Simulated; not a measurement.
## Trilayer InSe: surface electronic structure

How far below the vacuum do the levels of trilayer InSe lie, and where along the normal do they sit?

From the literature, measured:
- Band energy, 3L, splitting at Gamma between v and v1 (±3/2): 1.07 eV (micro-ARPES; exfoliated trilayer under graphene; 100 K; Graphene-covered film; difference of two fitted band energies). “Indirect to direct gap crossover in two-dimensional InSe revealed by ARPES”, 2019, arxiv:1901.06943.

Main program and level: unnamed code; DFT, PBEsol, plane-wave PAW, default files, scalar-relativistic, in the first sound run; inputs show where later runs differ.

## Step 1: The structure

The cell holds 12 atoms: 6 Se and 6 In. Its edges and angles: a = 4.000 Å, b = 4.000 Å, c = 37.238 Å, α = 90.0°, β = 90.0°, γ = 120.0°. It derives from InSe. How the cell was made: sheets cut from a layered crystal; 3 sheets. Regions: L1, 1 atom (1 Se); L2, 1 atom (1 In); L3, 1 atom (1 In); mid, 2 atoms (2 In); rest, 7 atoms (5 Se and 2 In). Vacuum lies along c.

Structure file:

```cif
data_structure
_symmetry_space_group_name_H-M 'P 1'
_symmetry_Int_Tables_number 1
_cell_length_a 4.0000
_cell_length_b 4.0000
_cell_length_c 37.2377
_cell_angle_alpha 90.000
_cell_angle_beta 90.000
_cell_angle_gamma 120.000
_cell_volume 515.98
loop_
_atom_site_label
_atom_site_type_symbol
_atom_site_fract_x
_atom_site_fract_y
_atom_site_fract_z
_atom_site_occupancy
Se1 Se 0.66667 0.33333 0.79859 1
In2 In 0.00000 0.00000 0.76457 1
In3 In 0.00000 0.00000 0.68882 1
Se4 Se 0.66667 0.33333 0.65471 1
Se5 Se 0.00000 0.00000 0.57194 1
In6 In 0.33333 0.66667 0.53792 1
In7 In 0.33333 0.66667 0.46217 1
Se8 Se 0.00000 0.00000 0.42806 1
Se9 Se 0.33333 0.66667 0.34529 1
In10 In 0.66667 0.33333 0.31127 1
In11 In 0.66667 0.33333 0.23552 1
Se12 Se 0.33333 0.66667 0.20141 1
```

## Step 2: Relaxation

The cut or typed positions aren't at rest, and spectra shift with geometry, so the relaxation comes first. A dispersion term is on, which sets the spacing of the sheets.

input.yaml

```yaml
crystal:
  lattice:
    - [4.0, 0.0, 0.0]
    - [-2.0, 3.464101615, 0.0]
    - [0.0, 0.0, 37.237712]
  atoms:
    - { symbol: Se, position: [0.666666667, 0.333333333, 0.798591278] }
    - { symbol: In, position: [0.0, 0.0, 0.76457082] }
    - { symbol: In, position: [0.0, 0.0, 0.688823739] }
    - { symbol: Se, position: [0.666666667, 0.333333333, 0.65471262] }
    - { symbol: Se, position: [0.0, 0.0, 0.571939329] }
    - { symbol: In, position: [0.333333333, 0.666666667, 0.537918871] }
    - { symbol: In, position: [0.333333333, 0.666666667, 0.46217179] }
    - { symbol: Se, position: [0.0, 0.0, 0.428060671] }
    - { symbol: Se, position: [0.333333333, 0.666666667, 0.34528738] }
    - { symbol: In, position: [0.666666667, 0.333333333, 0.311266922] }
    - { symbol: In, position: [0.666666667, 0.333333333, 0.235519841] }
    - { symbol: Se, position: [0.333333333, 0.666666667, 0.201408722] }
kpoints:
  mp_grid: { grid: [6, 6, 1] }
scf:
  occupations: { method: fermi_dirac, width: 0.02 }
  n_extra_bands: 11
hamiltonian:
  xc: pbesol
  pseudopotentials: { kind: paw }
  dispersion: d3bj
output:
  forces: true
  write_potential: true
  volumetric_format: []
relax:
  f_tol: 0.03
  max_steps: 45
```

The run is started by

```
> dft run input.yaml --threads 4 --pin off --max-ram 12288MiB --backend cpu --events-out ev --progress --plain --runs-dir out
```

Numbers of over 12 decimals in the logs are rounded to 6 here.

Log:

```text
scf.n_extra_bands = 11 over 87 filled bands (N_el = 174.0): the run solves 98 bands
Engine: dft, x86_64-unknown-linux-gnu
Pseudopotentials: kind: paw
Pseudopotential: Se, paw, valence charge 16, recommended cutoff 420 eV (normal), Se.paw
Pseudopotential: In, paw, valence charge 13, recommended cutoff 420 eV (normal), In.paw
Functional definition: PBEsol
  exchange = pbesol_x
  correlation = pbesol_c
Crystal: 12 atoms, lattice volume = 515.981 Å³
Basis set: ecut = 420 eV, 10181 PW (Γ), exchange–correlation on 54×54×500 points (8 copies of the dense FFT grid, shifted against one another)
Bands: 98, of which v1, the nominal top of the filled ones, is band 87 counted from 1 (86 counted from 0)
Symmetry: 6 space group operations
Space group: P3m1 (ITA 156), of the structure as read, at distance tolerance 8.0e-5 Å
k-points: 7 of 36 (time reversal used)
Non-local potential: Se, projectors of the file, l = 0: 2, l = 1: 2, l = 2: 3, l = 3: 1
Non-local potential: In, projectors of the file, l = 0: 2, l = 1: 2, l = 2: 2, l = 3: 2
PAW form: soft (Blöchl's): semilocal exchange-correlation on the pseudo side does not see the compensation charge
PAW frozen core: Se, regenerated for the run's functional, and the local potential with it (the file was generated under x = pbe(κ = 0.804, μ = 0.219515), c = pbe(β = 0.066725))
PAW frozen core: In, regenerated for the run's functional, and the local potential with it (the file was generated under x = pbe(κ = 0.804, μ = 0.219515), c = pbe(β = 0.066725))
PAW one-centre angular grid: Se, 590 points (default); XC on 64 Gauss nodes
PAW one-centre angular grid: In, 590 points (default); XC on 64 Gauss nodes
Initial density: superposition of atomic densities (neutral atoms: chi_scale 0, normalization atom), corrected by the library's trained network
Initial wavefunctions: pseudopotential atomic-orbital guess
Functional: x = pbesol(κ = 0.804, μ = 0.123457), c = pbesol(β = 0.046)
SCF iter   1: F=—  HF=-65706.557404 eV  |F-HF|=—  |Δ(HF+E_count)|=         —  Δρ=3.69e-3  dr2=2.13e-1  ethr=1.77e-3  ⟨swp⟩=7.1  Hψ=2852  notcnv=0
preconditioner: auto → Resta (q_TF=auto, 2.276 Å⁻¹)  ε∞=2.8  [insulator: Δε(μ)=0.839 eV  Ē_g=12.965 eV  σ=0.020 eV  W_gap=1.00  n_scr=128 (ndim 8)  ℏωp=17.5 eV  f_vac=0.342  D(μ)=0.00/eV (n_scr^D=0)  ε∞_Penn≈2.8  vacuum switching on, ρ_ref=1.2e-2 e/Å³]
SCF iter   2: F=—  HF=-65706.523733 eV  |F-HF|=—  |Δ(HF+E_count)|=   3.37e-2  Δρ=1.51e-3  dr2=7.23e-2  ethr=1.22e-4  ⟨swp⟩=2.9  Hψ=971  notcnv=0  defer=35
SCF iter   3: F=—  HF=-65706.518497 eV  |F-HF|=—  |Δ(HF+E_count)|=   5.24e-3  Δρ=8.17e-4  dr2=1.91e-2  ethr=4.16e-5  ⟨swp⟩=2.1  Hψ=790  notcnv=0  defer=35
SCF iter   4: F=—  HF=-65706.517038 eV  |F-HF|=—  |Δ(HF+E_count)|=   1.46e-3  Δρ=4.34e-4  dr2=1.84e-3  ethr=1.10e-5  ⟨swp⟩=1.9  Hψ=737  notcnv=0  defer=35
SCF iter   5: F=—  HF=-65706.517147 eV  |F-HF|=—  |Δ(HF+E_count)|=   1.09e-4  Δρ=1.70e-4  dr2=2.13e-4  ethr=1.06e-6  ⟨swp⟩=2.0  Hψ=767  notcnv=0  defer=35
SCF iter   6: F=—  HF=-65706.517228 eV  |F-HF|=—  |Δ(HF+E_count)|=   8.17e-5  Δρ=3.91e-5  dr2=2.70e-5  ethr=1.22e-7  ⟨swp⟩=2.0  Hψ=840  notcnv=0  defer=35
SCF iter   7: F=—  HF=-65706.517237 eV  |F-HF|=—  |Δ(HF+E_count)|=   8.70e-6  Δρ=2.41e-5  dr2=2.84e-5  ethr=1.29e-8  ⟨swp⟩=11.3  Hψ=6533  notcnv=0
SCF iter   8: F=-65706.517235 eV  HF=-65706.517236 eV  |F-HF|=8.16e-7  |Δ(HF+E_count)|=   1.62e-6  Δρ=9.35e-6  dr2=1.55e-6  ethr=1.29e-8  ⟨swp⟩=8.6  Hψ=4910  notcnv=0
SCF 1 converged in 8 iterations: F = -65706.517235 eV  dr2 = 1.55e-6
  greatest PAW one-centre occupation: 1.000 electrons in one spin orbital (limit 2), on the Se atom at site 4 (counted from 0), in its partial waves of l = 2
relax step   1: F+E_penalty+E_count = -65706.51723473 eV  Δ(F+E_penalty+E_count) = +0.000e0 eV  max|allowed force component| = 3.479e-1 eV/Å  Δτ_max = 0.0000 Å  (8 SCF iters, dr2 threshold 2.25e-5 eV, accepted)
Initial density: handed on by an earlier stage of this run
Initial wavefunctions: those handed on with the density
iter 1 solved again at ethr=4.91e-5 eV; its pass at ethr=3.10e-3 eV (dr2=8.55e-2 eV) is discarded
SCF iter   1: F=—  HF=-65706.451668 eV  |F-HF|=—  |Δ(HF+E_count)|=         —  Δρ=5.43e-3  dr2=8.64e-2  ethr=4.91e-5  ⟨swp⟩=2.0  Hψ=2717  notcnv=0  defer=32
preconditioner: auto → Resta (q_TF=auto, 2.276 Å⁻¹)  ε∞=2.8  [insulator: Δε(μ)=0.973 eV  Ē_g=13.027 eV  σ=0.020 eV  W_gap=1.00  n_scr=128 (ndim 8)  ℏωp=17.5 eV  f_vac=0.349  D(μ)=0.00/eV (n_scr^D=0)  ε∞_Penn≈2.8  vacuum switching on, ρ_ref=1.2e-2 e/Å³]
SCF iter   2: F=—  HF=-65706.438633 eV  |F-HF|=—  |Δ(HF+E_count)|=   1.30e-2  Δρ=2.74e-3  dr2=2.89e-2  ethr=4.91e-5  ⟨swp⟩=2.0  Hψ=777  notcnv=0  defer=32
SCF iter   3: F=—  HF=-65706.437197 eV  |F-HF|=—  |Δ(HF+E_count)|=   1.44e-3  Δρ=1.32e-3  dr2=2.87e-2  ethr=1.66e-5  ⟨swp⟩=2.0  Hψ=796  notcnv=0  defer=32
SCF iter   4: F=—  HF=-65706.434674 eV  |F-HF|=—  |Δ(HF+E_count)|=   2.52e-3  Δρ=2.21e-4  dr2=1.02e-3  ethr=1.65e-5  ⟨swp⟩=2.0  Hψ=806  notcnv=0  defer=32
SCF iter   5: F=—  HF=-65706.434591 eV  |F-HF|=—  |Δ(HF+E_count)|=   8.33e-5  Δρ=9.37e-5  dr2=7.92e-5  ethr=5.86e-7  ⟨swp⟩=2.0  Hψ=886  notcnv=0  defer=32
SCF iter   6: F=—  HF=-65706.434597 eV  |F-HF|=—  |Δ(HF+E_count)|=   6.00e-6  Δρ=4.10e-5  dr2=1.96e-5  ethr=4.55e-8  ⟨swp⟩=2.0  Hψ=1272  notcnv=0  defer=32
SCF iter   7: F=—  HF=-65706.434601 eV  |F-HF|=—  |Δ(HF+E_count)|=   3.85e-6  Δρ=1.99e-5  dr2=1.36e-5  ethr=4.35e-9  ⟨swp⟩=11.0  Hψ=6729  notcnv=0
SCF iter   8: F=-65706.434599 eV  HF=-65706.434600 eV  |F-HF|=3.27e-7  |Δ(HF+E_count)|=   1.02e-6  Δρ=6.65e-6  dr2=7.33e-7  ethr=4.35e-9  ⟨swp⟩=8.6  Hψ=5230  notcnv=0
SCF 2 converged in 8 iterations: F = -65706.434599 eV  dr2 = 7.33e-7
  greatest PAW one-centre occupation: 1.000 electrons in one spin orbital (limit 2), on the Se atom at site 8 (counted from 0), in its partial waves of l = 2
relax step   2: F+E_penalty+E_count = -65706.43459933 eV  Δ(F+E_penalty+E_count) = +8.264e-2 eV  max|allowed force component| = 9.651e-1 eV/Å  Δτ_max = 0.1907 Å  (8 SCF iters, dr2 threshold 7.57e-6 eV, rejected (line search))
SCF iter   1: F=—  HF=-65706.558569 eV  |F-HF|=—  |Δ(HF+E_count)|=         —  Δρ=3.05e-3  dr2=2.72e-2  ethr=1.39e-4  ⟨swp⟩=5.3  Hψ=1818  notcnv=0  defer=27
preconditioner: auto → Resta (q_TF=auto, 2.276 Å⁻¹)  ε∞=2.8  [insulator: Δε(μ)=0.898 eV  Ē_g=13.020 eV  σ=0.020 eV  W_gap=1.00  n_scr=128 (ndim 8)  ℏωp=17.5 eV  f_vac=0.343  D(μ)=0.00/eV (n_scr^D=0)  ε∞_Penn≈2.8  vacuum switching on, ρ_ref=1.2e-2 e/Å³]
SCF iter   2: F=—  HF=-65706.553678 eV  |F-HF|=—  |Δ(HF+E_count)|=   4.89e-3  Δρ=1.43e-3  dr2=8.72e-3  ethr=1.56e-5  ⟨swp⟩=2.0  Hψ=1221  notcnv=0  defer=32
SCF iter   3: F=—  HF=-65706.553331 eV  |F-HF|=—  |Δ(HF+E_count)|=   3.47e-4  Δρ=7.63e-4  dr2=7.97e-3  ethr=5.01e-6  ⟨swp⟩=2.0  Hψ=797  notcnv=0  defer=32
SCF iter   4: F=—  HF=-65706.552741 eV  |F-HF|=—  |Δ(HF+E_count)|=   5.90e-4  Δρ=1.91e-4  dr2=8.41e-4  ethr=4.58e-6  ⟨swp⟩=2.0  Hψ=797  notcnv=0  defer=32
SCF iter   5: F=—  HF=-65706.552675 eV  |F-HF|=—  |Δ(HF+E_count)|=   6.62e-5  Δρ=5.74e-5  dr2=2.55e-5  ethr=4.83e-7  ⟨swp⟩=2.0  Hψ=762  notcnv=0  defer=32
SCF iter   6: F=—  HF=-65706.552636 eV  |F-HF|=—  |Δ(HF+E_count)|=   3.90e-5  Δρ=2.76e-5  dr2=6.66e-6  ethr=1.46e-8  ⟨swp⟩=2.0  Hψ=992  notcnv=0  defer=32
SCF iter   7: F=—  HF=-65706.552639 eV  |F-HF|=—  |Δ(HF+E_count)|=   2.83e-6  Δρ=1.54e-5  dr2=9.38e-6  ethr=3.83e-9  ⟨swp⟩=2.0  Hψ=867  notcnv=0  defer=32
SCF iter   8: F=—  HF=-65706.552638 eV  |F-HF|=—  |Δ(HF+E_count)|=   8.73e-7  Δρ=4.29e-6  dr2=4.22e-7  ethr=3.83e-9  ⟨swp⟩=2.0  Hψ=752  notcnv=0  defer=32
SCF iter   9: F=—  HF=-65706.552638 eV  |F-HF|=—  |Δ(HF+E_count)|=   2.99e-8  Δρ=2.73e-6  dr2=1.14e-7  ethr=5.75e-11  ⟨swp⟩=9.1  Hψ=4639  notcnv=0
SCF iter  10: F=-65706.552638 eV  HF=-65706.552638 eV  |F-HF|=8.44e-10  |Δ(HF+E_count)|=   1.26e-8  Δρ=1.18e-6  dr2=1.18e-8  ethr=5.75e-11  ⟨swp⟩=8.0  Hψ=4121  notcnv=0
SCF 3 converged in 10 iterations: F = -65706.552638 eV  dr2 = 1.18e-8
relax step   3: F+E_penalty+E_count = -65706.55263770 eV  Δ(F+E_penalty+E_count) = -3.540e-2 eV  max|allowed force component| = 1.282e-1 eV/Å  Δτ_max = 0.0925 Å  (10 SCF iters, accepted)
[...]
relax step   4: F+E_penalty+E_count = -65706.57755997 eV  Δ(F+E_penalty+E_count) = -2.492e-2 eV  max|allowed force component| = 6.829e-2 eV/Å  Δτ_max = 0.1000 Å  (7 SCF iters, dr2 threshold 1.03e-6 eV, accepted)
[...]
relax step   5: F+E_penalty+E_count = -65706.60334135 eV  Δ(F+E_penalty+E_count) = -2.578e-2 eV  max|allowed force component| = 3.190e-2 eV/Å  Δτ_max = 0.1475 Å  (9 SCF iters, accepted)
[...]
relax step   6: F+E_penalty+E_count = -65706.61031749 eV  Δ(F+E_penalty+E_count) = -6.976e-3 eV  max|allowed force component| = 2.378e-2 eV/Å  Δτ_max = 0.1980 Å  (10 SCF iters, accepted)
SCF iter   1: F=—  HF=-65706.616921 eV  |F-HF|=—  |Δ(HF+E_count)|=         —  Δρ=2.63e-3  dr2=2.21e-2  ethr=1.21e-4  ⟨swp⟩=5.4  Hψ=1739  notcnv=0  defer=30
preconditioner: auto → Resta (q_TF=auto, 2.276 Å⁻¹)  ε∞=2.8  [insulator: Δε(μ)=0.782 eV  Ē_g=13.047 eV  σ=0.020 eV  W_gap=1.00  n_scr=128 (ndim 8)  ℏωp=17.5 eV  f_vac=0.358  D(μ)=0.00/eV (n_scr^D=0)  ε∞_Penn≈2.8  vacuum switching on, ρ_ref=1.2e-2 e/Å³]
SCF iter   2: F=—  HF=-65706.613558 eV  |F-HF|=—  |Δ(HF+E_count)|=   3.36e-3  Δρ=1.34e-3  dr2=9.06e-3  ethr=1.27e-5  ⟨swp⟩=2.0  Hψ=854  notcnv=0  defer=32
SCF iter   3: F=—  HF=-65706.613099 eV  |F-HF|=—  |Δ(HF+E_count)|=   4.59e-4  Δρ=7.70e-4  dr2=9.97e-3  ethr=5.21e-6  ⟨swp⟩=2.0  Hψ=792  notcnv=0  defer=32
SCF iter   4: F=—  HF=-65706.612177 eV  |F-HF|=—  |Δ(HF+E_count)|=   9.21e-4  Δρ=9.58e-5  dr2=1.90e-4  ethr=5.21e-6  ⟨swp⟩=2.0  Hψ=796  notcnv=0  defer=32
SCF iter   5: F=—  HF=-65706.612154 eV  |F-HF|=—  |Δ(HF+E_count)|=   2.37e-5  Δρ=4.95e-5  dr2=9.91e-6  ethr=1.09e-7  ⟨swp⟩=2.0  Hψ=862  notcnv=0  defer=32
SCF iter   6: F=—  HF=-65706.612140 eV  |F-HF|=—  |Δ(HF+E_count)|=   1.41e-5  Δρ=1.47e-5  dr2=2.63e-6  ethr=5.70e-9  ⟨swp⟩=2.0  Hψ=1252  notcnv=0  defer=32
SCF iter   7: F=—  HF=-65706.612140 eV  |F-HF|=—  |Δ(HF+E_count)|=   2.15e-7  Δρ=5.90e-6  dr2=1.34e-6  ethr=1.51e-9  ⟨swp⟩=2.0  Hψ=1235  notcnv=0  defer=32
SCF iter   8: F=-65706.612140 eV  HF=-65706.612140 eV  |F-HF|=1.00e-8  |Δ(HF+E_count)|=   7.63e-8  Δρ=2.56e-6  dr2=9.14e-8  ethr=5.75e-11  ⟨swp⟩=8.0  Hψ=4926  notcnv=0
SCF 7 converged in 8 iterations: F = -65706.612140 eV  dr2 = 9.14e-8
relax step   7: F+E_penalty+E_count = -65706.61213982 eV  Δ(F+E_penalty+E_count) = -1.822e-3 eV  max|allowed force component| = 1.263e-2 eV/Å  Δτ_max = 0.0677 Å  (8 SCF iters, accepted)
NSCF: frozen V_eff on 7 k-points
the band table was solved once a step of the walk had ended and its energy, with any forces and stress, was formed, with the checks that follow a solve (3302 applications of the Hamiltonian). They found nothing against the state; the energy, forces and stress were not computed again (output.eigenvalues in the input reference)
SCF converged after 8 iterations
Free energy (F): -65706.612140 eV
Harris-Foulkes:  -65706.612140 eV  (|F-HF|=1.00e-8)
Internal energy: -65706.612140 eV  (E = F + TS)
E sigma→0 (E₀):  -65706.612140 eV
Fermi energy:    3.354008 eV
--- Per-component energies (eV) ---
  E_band       = -3454.970607
  E_kinetic    = 2172.289834
  E_local      = -179976.426133  (includes V_loc(G=0)·N_el)
  E_nonlocal   = -1345.490706
  E_hartree    = 88696.357181
  E_xc         = -1900.214452
  E_vxc        = -1186.959874  (∫ρ·V_xc dr)
  E_paw        = -35712.034460  (= ΣΔE_a)
  E_vpaw       = -511.053339  (= ΣTr[D̂ρ^β])
  E_aug_tail   = -0.003455  (compensation charges beyond the density's cutoff)
  E_ewald      = 62354.694537
  E_disp       = -3.250603  (pairwise vdW)
  E_core_change = 7.466118  (= ΣΔE_core)
  E_smearing   = -0.000000  (= −TS)
  E_closure    = -0.000000  (closes the sum)
  Σ components = -65706.612140   (vs F -65706.612140, Δ=0.00e0)
--- Forces (eV/Å), atoms counted from 1 ---
  atom   1  Se     0.00000000    -0.00000000     0.00218595
  atom   2  In     0.00000000     0.00000000    -0.00114040
  atom   3  In     0.00000000     0.00000000     0.00123040
  atom   4  Se     0.00000000    -0.00000000    -0.01058773
  atom   5  Se     0.00000000    -0.00000000     0.01262523
  atom   6  In     0.00000000     0.00000000    -0.00170710
  atom   7  In     0.00000000     0.00000000     0.00139168
  atom   8  Se     0.00000000    -0.00000000    -0.00793462
  atom   9  Se     0.00000000    -0.00000000     0.00705031
  atom  10  In     0.00000000     0.00000000    -0.00243896
  atom  11  In    -0.00000000     0.00000000     0.00117926
  atom  12  Se     0.00000000    -0.00000000    -0.00185532
  max |Σ_I F_I| component: 1.30e-6 eV/Å
--- Band table (eV; the first three rows and the last of 7) ---
  k-point 0: bands = [... 83 lower, 2.0638, 2.0638, 2.3035, 2.9498, 3.7312, 4.3242, 4.8334, 5.2224, ... 7 higher]
  k-point 1: bands = [... 83 lower, 1.8249, 2.2071, 2.5901, 2.9350, 4.8807, 5.0511, 5.2555, 5.8424, ... 7 higher]
  k-point 2: bands = [... 83 lower, 1.3750, 1.9088, 2.0368, 2.1951, 4.6159, 4.7535, 4.9470, 5.0697, ... 7 higher]
  k-point 6: bands = [... 83 lower, 1.1155, 1.2909, 1.5207, 1.5334, 4.8391, 4.8446, 4.9577, 5.6571, ... 7 higher]
--- Relaxed structure (7 steps of the walk, 6 accepted, 0 SCFs on fresh bases) ---
  F+E_penalty+E_count = -65706.61213982 eV   max|allowed force component| = 1.263e-2 eV/Å
  atoms:
    - { symbol: Se, position: [0.666667, 0.333333, 0.786424] }
    - { symbol: In, position: [-1.26838266825804e-17, 0, 0.752299] }
    - { symbol: In, position: [-1.0842083480768446e-17, 0, 0.678334] }
    - { symbol: Se, position: [0.666667, 0.333333, 0.644333] }
    - { symbol: Se, position: [-1.1513610572984867e-18, 0, 0.570825] }
    - { symbol: In, position: [0.333333, 0.666667, 0.536912] }
    - { symbol: In, position: [0.333333, 0.666667, 0.463041] }
    - { symbol: Se, position: [1.0514644882378225e-18, 0, 0.429078] }
    - { symbol: Se, position: [0.333333, 0.666667, 0.355736] }
    - { symbol: In, position: [0.666667, 0.333333, 0.321775] }
    - { symbol: In, position: [0.666667, 0.333333, 0.247823] }
    - { symbol: Se, position: [0.333333, 0.666667, 0.213691] }
```

The job ended after 35 s (4 threads of Intel Xeon Platinum 8488C (Sapphire Rapids), shared host; peak memory 1.5 GiB; 2.2 min of CPU time).

The steps of the relaxation:

```csv
step,energy less that of the first step (eV),largest force component (eV/Å)
1,0.0000,0.3479
2,0.0826,0.9651
3,-0.0354,0.1282
4,-0.0603,0.0683
5,-0.0861,0.0319
6,-0.0931,0.0238
7,-0.0949,0.0126
```

Relaxation step 2 was tried and not accepted.

The run keeps the 6 symmetry operations that it works with, so distortions that break them were not tested.

The atoms that moved most (Å):

```csv
atom,dx,dy,dz,length
In11,0.000,0.000,0.458,0.458
Se12,0.000,0.000,0.457,0.457
In2,0.000,0.000,-0.457,0.457
Se1,0.000,0.000,-0.453,0.453
In10,0.000,0.000,0.391,0.391
In3,0.000,0.000,-0.391,0.391
Se9,0.000,0.000,0.389,0.389
Se4,0.000,0.000,-0.387,0.387
```

This step gave:

* free energy: -65706.6121 eV
* Fermi energy: 3.354 eV
* symmetry operations: 6
* gap on the k-mesh: 0.7814 eV
* ionisation potential, upper face: 5.473 eV
* upper vacuum level less the lowest empty level (Kohn–Sham affinity): 4.691 eV
* ionisation potential, lower face: 5.473 eV

The relaxation ends 7.9 meV an atom lower, with a largest force component of 0.013 eV/Å.

[end of part 1 of 3]

[Logs are printed without paths, hosts, clocks, repeated set-up lines and the standing remarks that a program may print on its own settings, such as how far it seeks lower states.]

[Hosts, paths, dates, database ids (printed as entryN), source tags and the programs' standing remarks are cut or masked in the printed files.]

[Maps of the electrostatic potential energy from the program leave out the sawtooth potential of an applied field or a dipole correction, so their vacuum need not be flat; work functions include it.]
